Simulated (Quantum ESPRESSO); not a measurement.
# ScF3: pressure against volume, fitted and tested on a withheld row

System: ScF3, 1 Sc and 3 F in the cell, space group Pm-3m. From the study “ScF3 (Pm-3m): phonons against volume”.

Method: DFT LDA, scalar-relativistic, plane waves, GBRV ultrasoft pseudopotentials (Quantum ESPRESSO 7.5). Settings shared by all rows: cutoff 45 Ry, 6×6×6 k-mesh, fixed occupations, SCF threshold 1.00e-12 Ry. Imaginary modes appear at V/V0 = 0.97, 0.985 and 1, so too few stable volumes remain for a free-energy fit. The supercell is 8.1 Å across at its narrowest and was not tested against a larger one: only its own wavevectors are exact, and acoustic branches between them, with the entropy at low temperature, can be off.

Each row is one run; the cell is scaled evenly and the fractional positions agree within 0.0002.

Results; the value marked ? is withheld (times on 8 MPI ranks of Intel Xeon at 2.70GHz, shared host):

```
volume (Å³/atom)  pressure (GPa)   time
          15.206           3.456  5.2 s
          15.441           1.651  4.8 s
          15.677          -0.014  6.1 s
          15.912          -1.547  7.1 s
          16.147               ?  6.3 s
           16.46          -4.677    5 s
```

Choose a law, fit it, and give the withheld pressure (volume = 16.147 Å³/atom).

**Law.** The bulk modulus is B = −dP/d ln V, and it changes with volume, so the pressure is fitted as a parabola in u = ln(V/15.912). In symbols, P = c0 + c1 u + c2 u², with pressure in GPa.

**Fit.** Least squares on 5 rows gives c0 = -1.55124, c1 = -99.963 and c2 = 226.841.

```
volume (Å³/atom)          u  computed      fit  computed − fit
          15.206  -0.045383     3.456   3.4526          0.0034
          15.441  -0.030047     1.651   1.6572         -0.0062
          15.677  -0.014879    -0.014  -0.0137         -0.0003
          15.912          0    -1.547  -1.5512          0.0042
           16.46    0.03386    -4.677  -4.6759         -0.0011
```

At V = 15.912, where u = 0, the slope gives B = −dP/d ln V = 100 GPa. The fit crosses zero pressure at u = -0.015, V = 15.67 Å³/atom.

**Prediction.** At volume = 16.147 Å³/atom, u = 0.014661, so the law predicts -2.9680 GPa. The computed value is -2.961 GPa, 0.0070 above the prediction (0.2 % of it). The row lies between fitted rows, so this is an interpolation. The miss is 1.9 times the rms residual of the fit, 0.0037.

[Logs are printed without paths, hosts, clocks, repeated set-up lines and the standing remarks that a program may print on its own settings, such as how far it seeks lower states.]

[Hosts, paths, dates, database ids (printed as entryN), source tags and the programs' standing remarks are cut or masked in the printed files.]

[A step with changed settings may run another functional than the one named; its input shows which.]
